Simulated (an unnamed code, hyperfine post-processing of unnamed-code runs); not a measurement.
# A contact shift by hand: 23Na in NaTiS2

A spin-polarised calculation (DFT, PBEsol+U, plane-wave PAW, default files (PAW set soft_2), collinear spin, scalar-relativistic; the unnamed code) with all Ti moments parallel (S = 0.5 each) puts a spin density ρ↑ − ρ↓ of 0.1185 e/Å³, counted along the moments, at one Na nucleus (12 Ti through links of 97° (12) and 171° (6)). Take g = 2, spin-only moments and Θ = 0 K (a pure Curie law); γ/2π of 23Na is 11.2688 MHz/T.

**Task.** Find the contact field, the hyperfine constant and the contact shift at 320 K and 380 K, supposing that the crystal is a paramagnet with these local moments at both.

1. A spin density ρ_s carries a moment density μB ρ_s, and the contact field is B_c = (2μ₀/3) μB ρ_s. For 1 e/Å³ that is 7.769 T, so B_c = 0.9206 T.

2. With H = A S·I summed over the ions, A = γB_c/(2πS) = 11.2688 × 0.9206 / 0.5 = 20.7 MHz.

3. In a field B0 the paramagnet reaches only a fraction of saturation, M/M_sat = g μB (S + 1) B0 / [3 k_B (T − Θ)]. At 320 K this is 2.0991e-03 per tesla, or 1.97 % at 9.4 T.

4. The shift is that fraction of B_c over B0, so B0 drops out: δ = 0.9206 × 2.0991e-03 × 10⁶ = 1930 ppm at 320 K.

5. At 380 K it scales by (320 − Θ)/(380 − Θ) = 0.842, to 1630 ppm.

6. The sign says that the spin at the nucleus is parallel to the Ti moments, as where half-filled orbitals delocalise onto the site. Over this level and the 1 other of the session's ladder with the same moment and an open gap (any hybrids aside), the field runs from 0.875 to 0.921 T. Spin flips in this cell gave a rough Θ of 148 K, not relied on, which would scale the first shift by 1.86. The flip reverses only 4 of the 6 nearest couplings; if all are alike and farther ones are small, Θ would be near 222 K, and at 320 K every shift would be 3.25 times the value at Θ = 0. Orbital and pseudocontact parts are not included.

The run (unnamed code, SCF and fields at the nuclei, PBEsol+U, spin-polarised, NaTiS2, 8 atoms, k-mesh 8×8×8, cutoff 420 eV) took 86 s on 4 threads of Arm Neoverse V1, shared host.

[Hosts, paths, dates, database ids (printed as entryN), source tags and the programs' standing remarks are cut or masked in the printed files.]
